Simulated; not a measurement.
# RbBr (Pm-3m): phonons against volume, part 2 of 4

Wanted: mode Grüneisen parameters of RbBr and a free-energy fit over volumes. The starting cell is a computed one from a database.

DFT LDA, scalar-relativistic, plane waves, PAW.

So far. Step 2 (A first coarse run): The start is under -2.0 GPa at this level and looks like an insulator or semiconductor on this mesh.

## 5. Relaxing to small residual forces and stress

The relaxation is repeated with tighter thresholds on force and stress, since phonons are sensitive to what is left; a change of mesh or smearing in the input moves the cell too.

File input.yaml:

```yaml
crystal:
  lattice:
    - [3.9675087186, 0.0, 0.0]
    - [0.0, 3.9675087186, 0.0]
    - [0.0, 0.0, 3.9675087186]
  atoms:
    - { symbol: Rb, position: [0.0, 0.0, 0.0] }
    - { symbol: Br, position: [0.5, 0.5, 0.5] }
kpoints:
  mp_grid: { grid: [8, 8, 8] }
hamiltonian:
  xc: lda
scf:
  occupations: { method: fixed }
output:
  forces: true
  stress: true
  eigenvalues: true
relax:
  adjacent_minimum: "off"
  f_tol: 0.001
  max_steps: 60
  cell: { stress_tol: 0.01 }
```

Launch:

```console
$ dft run input.yaml --threads 2 --pin off --max-ram 5120MiB --backend cpu --events-out ev --progress --plain --runs-dir out
```

Numbers of over 12 decimals in the logs are rounded to 6 here.

What it wrote:

```text
[...]
Crystal: 2 atoms, lattice volume = 62.453 Å³
Basis set: ecut = 420 eV, 1213 PW (Γ)
Bands: 12, of which v1, the nominal top of the filled ones, is band 8 counted from 1 (7 counted from 0)
Symmetry: 48 space group operations
[...]
k-points: 35 of 512
[...]
k-point 34: bands = [... 4 lower, -5.6880, 1.7813, 1.7813, 1.7813, 11.8743, 11.8743, 11.8743, 13.2702]
--- Relaxed structure (1 steps of the walk, 1 accepted, 1 SCFs on fresh bases) ---
[...]
cell:  # Å, volume = 62.4531 Å³
    - [3.9675087186, 0.0, 0.0]
    - [0.0, 3.9675087186, 0.0]
    - [0.0, 0.0, 3.9675087186]
  atoms:
    - { symbol: Rb, position: [0.0, 0.0, 0.0] }
    - { symbol: Br, position: [0.500000, 0.500000, 0.500000] }
[key lines of the parts left out:]
SCF converged after 5 iterations
Free energy (F): -5868.127429 eV
Fermi energy:    3.483488 eV
P = ⅓ Tr σ = -0.0043 GPa (-0.043 kbar)
```

It took 2 s on 2 threads of Arm Neoverse V2, shared host; peak memory 0.3 GiB.

Little changed from the start: no atom moved by 0.005 Å and no cell edge by 0.1 %.

This step gave:

* pressure: -0.004321 GPa

The residual pressure is -0.0043 GPa, small enough for phonons.

## 6. Phonons, V/V0 1

The same q-mesh and k-mesh are kept at every volume, so that much of their error can cancel in the differences.

input.yaml, the sections that differ from step 5:

```yaml
output:
  eigenvalues: true
phonons:
  method: dfpt
  dielectric: true
  rigid_motions: translations
  qmesh: [4, 4, 4]
  temperatures: { t_max: 1000, t_step: 50 }
  qpath:
    path:
      - [[0.0, 0.0, 0.0], [0.0, 0.5, 0.0], [0.5, 0.5, 0.0], [0.0, 0.0, 0.0], [0.5, 0.5, 0.5], [0.0, 0.5, 0.0]]
      - [[0.5, 0.5, 0.5], [0.5, 0.5, 0.0]]
    npoints: 10
# crystal, kpoints, hamiltonian, scf: as in step 5
# relax: removed
```

What it wrote:

```text
[...]
Crystal: 2 atoms, lattice volume = 62.453 Å³
Basis set: ecut = 420 eV, 1213 PW (Γ), exchange–correlation on 54×54×54 points (8 copies of the dense FFT grid, shifted against one another)
Bands: 12, of which v1, the nominal top of the filled ones, is band 8 counted from 1 (7 counted from 0)
Symmetry: 48 space group operations
k-points: 75 of 512 (irreducible under 8 space group operations, time reversal used)
[...]
SCF iter   1: F=—  HF=-5868.128943 eV  |F-HF|=—  |Δ(HF+E_count)|=         —  Δρ=4.59e-3  dr2=8.91e-3  ethr=1.77e-3  ⟨swp⟩=6.3  Hψ=5239  notcnv=0  defer=131
[...]
SCF iter   7: F=-5868.127422 eV  HF=-5868.127422 eV  |F-HF|=3.64e-12  |Δ(HF+E_count)|=  1.15e-10  Δρ=1.40e-7  dr2=6.36e-12  ethr=1.00e-12  ⟨swp⟩=10.0  Hψ=6680  notcnv=0
SCF 1 converged in 7 iterations: F = -5868.127422 eV  dr2 = 6.36e-12
[...]
DFPT response loops at Γ: preconditioner auto → none (the input reference at scf.mixing.eps_inf says where Resta's filter doesn't serve); β = 0.50; Broyden in place of MSR1
── the response to a field inside a basis, on 8×8×8 k-points: an SCF that follows is theirs, and a resumed run solves both again ──
Bands: 9, of which v1, the nominal top of the filled ones, is band 8 counted from 1 (7 counted from 0)
k-points: 20 of 512
[...]
Eigensolver: Dense (20 Hₖ)
SCF iter   1: F=—  HF=-5868.126952 eV  |F-HF|=—  |Δ(HF+E_count)|=         —  Δρ=5.85e-5  dr2=3.40e-7  ethr=1.00e-1
[...]
SCF iter   2: F=-5868.126953 eV  HF=-5868.126953 eV  |F-HF|=1.02e-7  |Δ(HF+E_count)|=   2.89e-7  Δρ=2.92e-5  dr2=8.17e-8  ethr=2.13e-9
SCF 1 converged in 2 iterations: F = -5868.126953 eV  dr2 = 8.17e-8
[...]
NSCF: frozen V_eff on 35 k-points
[...]
DFPT response loops at q = (0, 0, -0.5) (fractional): preconditioner auto → Resta (q_TF=auto, 2.174 Å⁻¹)  ε∞=3.8 (no band partly filled); β = 1.00, the filter's whole step (`scf.mixing.beta` (0.50) is not read by the response loops at its default; to damp them type it under 1.00, their step now; it binds the ground state too); Broyden in place of MSR1
[...]
SCF converged after 7 iterations
Free energy (F): -5868.127422 eV
[...]
Internal energy: -5868.127422 eV  (E = F + TS)
E sigma→0 (E₀):  -5868.127422 eV
Fermi energy:    3.483488 eV
[...]
--- Band table (eV; the first three rows and the last of 75) ---
  k-point 0: bands = [... 4 lower, -5.3606, 3.3290, 3.3290, 3.3290, 7.5954, 8.6332, 8.6332, 13.6230]
  k-point 1: bands = [... 4 lower, -5.3491, 2.9270, 3.3081, 3.3081, 8.0551, 8.7631, 9.0689, 13.5225]
  k-point 2: bands = [... 4 lower, -5.3213, 2.1726, 3.2562, 3.2562, 9.0435, 9.1414, 10.1605, 13.3985]
  k-point 74: bands = [... 4 lower, -5.6880, 1.7813, 1.7813, 1.7813, 11.8743, 11.8743, 11.8743, 13.2702]
--- Phonons (Γ-DFPT): 2 representative perturbations + reference, on 75 of 512 k-points (Σ response iterations 6) ---
  k mesh reduced under 8 symmetry operations, with k and −k counted as one. Each operation leaves every solved perturbation unchanged. A smaller set is not considered because the run solves the response to a homogeneous field
  ASR residual: 3.866e-4 → 0.000e0 eV/Å²; symmetrization residual: 1.276e-6 eV/Å²
  ASR residual per site (eV/Å²): 3.87e-4 3.27e-5
  Γ frequencies (cm⁻¹): 0.00 0.00 0.00 88.60 88.60 88.60
  ε∞ (high-frequency dielectric tensor):
        3.166717    -0.000000     0.000000
       -0.000000     3.166717     0.000000
        0.000000     0.000000     3.166717
  ε⁰ (static dielectric tensor: ions relaxed, cell fixed):
        6.834477    -0.000000    -0.000000
       -0.000000     6.834477     0.000000
       -0.000000     0.000000     6.834477
  ε⁰ − ε∞ (ionic part):
        3.667760     0.000000    -0.000000
        0.000000     3.667760     0.000000
       -0.000000     0.000000     3.667760
  softest optical mode at Γ: 88.60 cm⁻¹; the repairs (sum rule, projections) moved no ω² at Γ by more than (1.12 cm⁻¹)²
  Born effective charges Z* (e; rows j = field, columns β = displacement):
    site 0:
         1.22846    0.00000   -0.00000
        -0.00000    1.22846    0.00000
         0.00000    0.00000    1.22846
    site 1:
        -1.22846   -0.00000    0.00000
         0.00000   -1.22846    0.00000
         0.00000    0.00000   -1.22846
  Z* charge neutrality: 1.254e-3 e pre-enforcement
  solved inside a basis spanned on kpoints, on 8×8×8 k-points, its susceptibility summed on 12×12×12: ε∞ is read to err by 7.1e-3, Z* by 1.0e-2 e (field_mesh: kpoints solves on kpoints); Z* is corrected for what the basis lacks
  optical modes at Γ without the LO–TO term, one row a degenerate level:
      ω (cm⁻¹)  modes    IR ((D/Å)²/amu)
         88.60      3             2.5293
  optical modes at Γ + LO–TO along q̂ = [1.0000, 0.0000, 0.0000]:
      ω (cm⁻¹)  modes    IR ((D/Å)²/amu)
         88.60      2             1.6862
        130.16      1             0.8431
  optical modes at Γ + LO–TO along q̂ = [0.0000, 1.0000, 0.0000]:
      ω (cm⁻¹)  modes    IR ((D/Å)²/amu)
         88.60      2             1.6862
        130.16      1             0.8431
  optical modes at Γ + LO–TO along q̂ = [0.0000, 0.0000, 1.0000]:
      ω (cm⁻¹)  modes    IR ((D/Å)²/amu)
         88.60      2             1.6862
        130.16      1             0.8431
--- Phonons (arbitrary-q DFPT): 10 irreducible q on the 4×4×4 mesh ---
  q = [0.0000, 0.0000, 0.0000] (star 1, of the zone-centre solve; hermiticity 2.14e-6, symmetrization 5.31e-15): -0.00 0.00 0.00 88.60 88.60 88.60
  q = [0.0000, 0.0000, 0.2500] (star 6, 4 solved perturbations in 640 linear systems a pass and spin channel, the states on 200 of 512 k-point pairs; hermiticity 6.91e-7, symmetrization 1.79e-13): 32.57 32.57 62.10 81.42 81.42 124.83
[...]
q = [0.0000, 0.2500, -0.5000] (star 12, 6 solved perturbations on 200 of 512 k-point pairs; hermiticity 3.57e-6, symmetrization 3.32e-14): 55.66 61.98 65.67 74.14 98.14 102.62
[...]
sum rule: each row above includes the acoustic sum rule's correction from the zone centre's row sums; it moved no ω² by more than (1.11 cm⁻¹)²
  mesh force constants: q→R imaginary residual 1.92e-18; ASR residual 3.866e-4 → 0.000e0 eV/Å²; symmetrization residual 2.665e-15 eV/Å²
  interpolated dispersion: 63 rows × 6 modes
  density of states and harmonic sums: on the 16×16×16 q-mesh, interpolated from the force constants of a 4×4×4 supercell (with the dipole–dipole term)
  largest difference from the sums on the solved wave vectors: F 1.40e-2 eV, S 1.80e-5 and C_V 3.97e-6 eV/K
  zero-point energy: 0.028395 eV/cell   skipped modes (ω ≤ 0): 3   left out of the sums: 1.22e-4 of the cell's modes: C_V's classical limit lies that fraction below 3 k_B per atom; for a crystal, a wire or a layer, F and S can be off by more, and a phonons.interpolated_qmesh denser along its periods is the remedy for the sampling
```

Wall time 3 min (2 threads); peak memory 0.81 GiB; 6 min of CPU time.

Numbers from this step:

* Γ frequencies: 0, 0, 0, 88.6, 88.6, 88.6 cm⁻¹ (negative: imaginary)
* lowest frequency on the path: 0 cm⁻¹
* zero-point energy: 0.02839 eV/cell
* point group: m-3m
* highest frequency: 130.2 cm⁻¹
* Debye temperature from the second moment: 147 K

LO-TO term included. Phonon branches along the path, in cm⁻¹:

```tsv
point	branch 1	branch 2	branch 3	branch 4	branch 5	branch 6
Γ	0	0	0	89	89	130
halfway	33	33	62	81	81	125
X	58	58	65	65	104	105
halfway	56	62	66	74	98	103
M	54	59	65	65	105	105
halfway	41	48	75	77	97	104
Γ	0	0	0	89	89	130
halfway	57	57	80	91	92	92
R	80	80	80	92	92	92
halfway	64	70	71	81	94	100
X	58	58	65	65	104	105
jump to R	80	80	80	92	92	92
halfway	68	71	71	80	100	100
M	54	59	65	65	105	105
```

The phonon branches as a text plot (rows in cm⁻¹):

```
    127 |****                   ****
    122 |    *                 *    *
    117 |     *
    111 |      *              *      **
    106 |       ***  *****   *                         ***    ***
    100 |      *  ****   ****          *           ******   **
     95 |                 ******           ***  *******   **
     90 |**                     ***********  ******       **
     84 |  ** *           ***  **                  *        *
     79 |    *               **         ***  *****  **    *  *
     73 |    **   ***    *   *         *   **    **** *    ***
     68 |      * *  *** * ***              *      *******    ***
     62 |   *   ****** ***    *          **         **** *    ***
     57 |      ********** ***        ** *              ***     **
     52 |             *****    *
     46 |     *            ***         *
     41 |  * *               **     *
     35 |   *                 * *    **
     30 |                      *
     24 | *                    **   *
     19 |  *                    ** *
     14 |**                      * *
      8 |*                       *
      3 |                         *
         Γ      X      M          Γ            R        X|R     M
```

The phonon density of states has structure finer than the step of the table below, so its rows give means over 5 cm⁻¹, whole bins alone (the curve runs from 0.5 to 130 cm⁻¹). Peaks (cm⁻¹: height): 73.5: 0.135, 94.5: 0.118, 102.5: 0.149.

Tetrahedra on 16 16 16, mean over bins of 1 cm⁻¹. Table of phonon density of states by wavenumber; means over each step:

```tsv
wavenumber (cm⁻¹)	phonon density of states (1/cm⁻¹/cell)
5	1.5e-4
10	7.8e-4
15	0.00201
20	0.00403
25	0.00662
30	0.0102
35	0.0151
40	0.0219
45	0.0315
50	0.0470
55	0.0816
60	0.0839
65	0.108
70	0.118
75	0.117
80	0.0877
85	0.0706
90	0.0709
95	0.103
100	0.110
105	0.0615
110	0.0191
115	0.0134
120	0.00970
125	0.00630
```

Harmonic. Thermo, by row:

```tsv
T (K)	F_vib (meV/atom)	S (J/mol-atom/K)	C_V (J/mol-atom/K)
0	14.2	0	0
50	12.27	11.03	16.86
100	2.69	24.96	22.45
150	-12.82	34.37	23.79
200	-32.5	41.29	24.28
250	-55.36	46.73	24.52
300	-80.77	51.22	24.64
350	-108.3	55.02	24.72
400	-137.7	58.33	24.77
450	-168.7	61.25	24.81
500	-201.1	63.86	24.83
550	-234.8	66.23	24.85
600	-269.7	68.39	24.87
650	-305.7	70.38	24.88
700	-342.7	72.23	24.89
750	-380.5	73.94	24.89
800	-419.3	75.55	24.9
850	-458.8	77.06	24.9
900	-499.1	78.48	24.91
950	-540.2	79.83	24.91
1000	-581.9	81.11	24.91
```

Phonopy on the run's constants, 15x15x15 mesh, Gaussian sigma 2.0 cm⁻¹. The modes by wavenumber; read off at these points; values in 1/cm⁻¹/cell:

```tsv
wavenumber (cm⁻¹)	Br	Rb
-5.0	2.0e-6	2.0e-6
0.0	8.0e-5	9.0e-5
5.0	6.0e-5	6.5e-5
10.0	4.7e-4	5.1e-4
15.0	0.00101	0.00110
20.0	0.002	0.00222
25.0	0.00298	0.00338
30.0	0.00488	0.00574
35.0	0.00717	0.00887
40.0	0.00915	0.0120
45.0	0.0130	0.0191
50.0	0.0171	0.0316
55.0	0.0190	0.0578
60.0	0.0268	0.0578
65.0	0.0478	0.0632
70.0	0.0577	0.0598
72.2	0.0588	0.0620
75.0	0.0562	0.0567
80.0	0.0455	0.0457
85.0	0.0381	0.0317
90.0	0.0477	0.0277
95.0	0.0597	0.0359
97.3	0.0647	0.0399
100.0	0.0736	0.0375
101.2	0.0750	0.0354
105.0	0.0407	0.0197
110.0	0.0108	0.00771
115.0	0.00737	0.00618
120.0	0.00507	0.00453
125.0	0.00340	0.00313
130.0	8.8e-4	8.2e-4
135.0	1.0e-5	1.0e-5
140.0	0	0
```

Born charge (rows field, columns displacement) (e), principal values of the symmetric part by kind of site:

```tsv
atom	atoms with these values	low	middle	high	mean
Rb1	1	1.23	1.23	1.23	1.23
Br2	1	-1.23	-1.23	-1.23	-1.23
```

In full for Rb1:

```
1.23 0.00 0.00
0.00 1.23 0.00
0.00 0.00 1.23
```

ε∞:

```
3.17 0.00 0.00
0.00 3.17 0.00
0.00 0.00 3.17
```

No LO-TO term. The modes at Γ (shares of kinetic energy by element, %):

```tsv
mode	frequency (cm⁻¹)	symmetry	Rb %	Br %
1	0.0	T1u	52	48
2	0.0	T1u	52	48
3	0.0	T1u	52	48
4	88.6	T1u	48	52
5	88.6	T1u	48	52
6	88.6	T1u	48	52
```

Displacements in mode 6 (88.6 cm⁻¹), the largest set to 1:
```
Rb1  0.00  0.02 -0.94
Br2  0.00 -0.02  1.00
```

No mode is imaginary beyond numerical noise at the solved wavevectors.

## 7. Single point at a scaled cell, V/V0 1.015

Symmetry fixes every atom, so a single point at the scaled cell gives the energy and pressure of this member.

The cell differs from the one that the last finished run ended in (a 3.968 → 3.987 Å, b 3.968 → 3.987 Å, c 3.968 → 3.987 Å).

input.yaml, the sections that differ from step 6:

```yaml
crystal:
  lattice:
    - [3.9872478929, 0.0, 0.0]
    - [0.0, 3.9872478929, 0.0]
    - [0.0, 0.0, 3.9872478929]
  atoms:
    - { symbol: Rb, position: [0.0, 0.0, 0.0] }
    - { symbol: Br, position: [0.5, 0.5, 0.5] }
output:
  forces: true
  stress: true
  eigenvalues: true
  write_density: true
  write_potential: true
  elf: true
  volumetric_format: npy
# kpoints, hamiltonian, scf: as in step 6
# phonons: removed
```

What it wrote:

```text
[...]
Crystal: 2 atoms, lattice volume = 63.390 Å³
Basis set: ecut = 420 eV, 1237 PW (Γ)
Bands: 12, of which v1, the nominal top of the filled ones, is band 8 counted from 1 (7 counted from 0)
Symmetry: 48 space group operations
[...]
k-points: 35 of 512
[...]
SCF iter   1: F=—  HF=-5868.128030 eV  |F-HF|=—  |Δ(HF+E_count)|=         —  Δρ=4.57e-3  dr2=9.05e-3  ethr=1.77e-3  ⟨swp⟩=6.2  Hψ=2447  notcnv=0  defer=58
[...]
SCF iter   6: F=-5868.126446 eV  HF=-5868.126446 eV  |F-HF|=2.20e-10  |Δ(HF+E_count)|=  9.07e-10  Δρ=6.12e-7  dr2=2.85e-10  ethr=6.11e-11  ⟨swp⟩=9.6  Hψ=3569  notcnv=0
SCF 1 converged in 6 iterations: F = -5868.126446 eV  dr2 = 2.85e-10
[...]
SCF converged after 6 iterations
Free energy (F): -5868.126446 eV
[...]
Internal energy: -5868.126446 eV  (E = F + TS)
E sigma→0 (E₀):  -5868.126446 eV
Fermi energy:    3.343717 eV
[...]
--- Stress (GPa, compression-positive) ---
       -0.328480       0.000000       0.000000
       -0.000000      -0.328480       0.000000
        0.000000       0.000000      -0.328480
  P = ⅓ Tr σ = -0.3285 GPa (-3.285 kbar)
--- Band table (eV; the first three rows and the last of 35) ---
  k-point 0: bands = [... 4 lower, -5.5173, 3.1880, 3.1880, 3.1880, 7.3943, 8.5184, 8.5184, 13.4443]
  k-point 1: bands = [... 4 lower, -5.5065, 2.7957, 3.1686, 3.1686, 7.8484, 8.6467, 8.9423, 13.3442]
  k-point 2: bands = [... 4 lower, -5.4801, 2.0583, 3.1204, 3.1204, 8.8296, 9.0203, 10.0021, 13.2180]
  k-point 34: bands = [... 4 lower, -5.8323, 1.6853, 1.6853, 1.6853, 11.6757, 11.6757, 11.6757, 13.0498]
```

Elapsed: 1.1 s, on 2 threads; peak memory 0.29 GiB.

This step gave:

```
pressure          : -0.3285 GPa
gap on the k-mesh : 4.051 eV
volume per atom   : 31.69 Å³
```

Valence density in the ac plane at fractional y = 0.000, with atoms of Rb within 0.2 Å of it. It is the smooth field of the valence electrons, not physical close to the nuclei.

Ten even steps from '_' (0.0 e/Å³) to '@' (2.0 e/Å³), each cell a mean:
```
%%@@%%--..__________..++@@@@
@@@@++::____________..--##@@
++==::..______________..--++
....____________________....
____________________________
____________________________
____________________________
____________________________
____________________________
....______________________..
==--::________________..::--
%%##==::______________::++%%
@@@@##--..__________..==@@@@
++@@%%==..__________..++@@%%
```
Columns run along a (4.0 Å), rows up along c (4.0 Å). Atoms in or near the plane, at fractional coordinates: Rb at (0.00, 0.00).

ELF in the ac plane at fractional y = 0.000, with atoms of Rb within 0.2 Å of it. It is the smooth field of the valence electrons, not physical close to the nuclei.

Values, 14 rows by 14 columns, each cell a mean:
```
0.25 0.55 0.84 0.85 0.62 0.18 0.03 0.01 0.04 0.32 0.72 0.86 0.78 0.45
0.72 0.81 0.86 0.79 0.47 0.10 0.02 0.01 0.02 0.19 0.58 0.83 0.86 0.78
0.86 0.86 0.79 0.56 0.21 0.04 0.02 0.02 0.02 0.07 0.30 0.65 0.83 0.86
0.76 0.70 0.50 0.22 0.06 0.02 0.02 0.03 0.02 0.03 0.08 0.30 0.58 0.72
0.37 0.29 0.14 0.05 0.02 0.03 0.03 0.04 0.03 0.02 0.03 0.07 0.19 0.32
0.04 0.03 0.02 0.02 0.02 0.04 0.04 0.05 0.04 0.03 0.02 0.02 0.02 0.04
0.01 0.01 0.01 0.02 0.03 0.04 0.05 0.05 0.05 0.04 0.03 0.02 0.01 0.01
0.03 0.02 0.02 0.02 0.03 0.04 0.04 0.05 0.04 0.03 0.02 0.02 0.02 0.03
0.22 0.16 0.07 0.03 0.02 0.03 0.04 0.04 0.04 0.03 0.02 0.04 0.10 0.18
0.67 0.60 0.38 0.15 0.04 0.02 0.03 0.03 0.02 0.02 0.06 0.21 0.47 0.62
0.86 0.84 0.73 0.46 0.15 0.03 0.02 0.02 0.02 0.05 0.22 0.56 0.79 0.85
0.81 0.85 0.86 0.73 0.38 0.07 0.02 0.01 0.02 0.14 0.50 0.79 0.86 0.84
0.38 0.63 0.85 0.84 0.60 0.16 0.02 0.01 0.03 0.29 0.70 0.86 0.81 0.55
0.05 0.38 0.81 0.86 0.67 0.22 0.03 0.01 0.04 0.37 0.76 0.86 0.72 0.25
```
Columns run along a (4.0 Å), rows up along c (4.0 Å). Atoms in or near the plane, at fractional coordinates: Rb at (0.00, 0.00).

Electrostatic potential energy in the ac plane at fractional y = 0.000, with atoms of Rb within 0.2 Å of it. With pseudopotentials it is smooth inside the atoms' cores, unlike the true potential.

Values in eV, 14 rows by 14 columns, each cell a mean:
```
-113 -100  -47  -10    1    6    7    7    7    5   -1  -18  -67 -105
 -80  -60  -23   -4    3    6    7    8    7    5    2   -8  -35  -67
 -22  -15   -5    2    5    7    8    8    8    7    5    0   -8  -18
  -2    0    3    5    7    8    9    9    8    8    7    5    2   -1
   4    5    6    7    8    9    9    9    9    9    8    7    5    5
   7    7    7    8    9    9    9    9    9    9    8    8    7    7
   7    7    8    8    9    9    9    9    9    9    9    8    8    7
   7    7    8    8    9    9    9    9    9    9    9    8    7    7
   5    6    7    7    8    9    9    9    9    9    8    7    6    6
   1    2    4    6    7    8    9    9    9    8    7    5    3    1
 -13   -9   -2    3    6    7    8    8    8    7    5    2   -4  -10
 -58  -42  -16   -2    4    7    8    8    7    6    3   -5  -23  -47
-112  -93  -42   -9    2    6    7    7    7    5    0  -15  -60 -100
-114 -112  -58  -13    1    5    7    7    7    4   -2  -22  -80 -113
```
Columns run along a (4.0 Å; values clipped at the 3rd and 97th percentile), rows up along c (4.0 Å). Atoms in or near the plane, at fractional coordinates: Rb at (0.00, 0.00).

At this level the gap is 4.05 eV on the k-mesh of the self-consistent run, which can miss the band edges.

(Part 2 of 4 ends here.)

[Logs are printed without paths, hosts, clocks, repeated set-up lines and the standing remarks that a program may print on its own settings, such as how far it seeks lower states.]

[Hosts, paths, dates, database ids (printed as entryN), source tags and the programs' standing remarks are cut or masked in the printed files.]

[A step with changed settings may run another functional than the one named; its input shows which.]


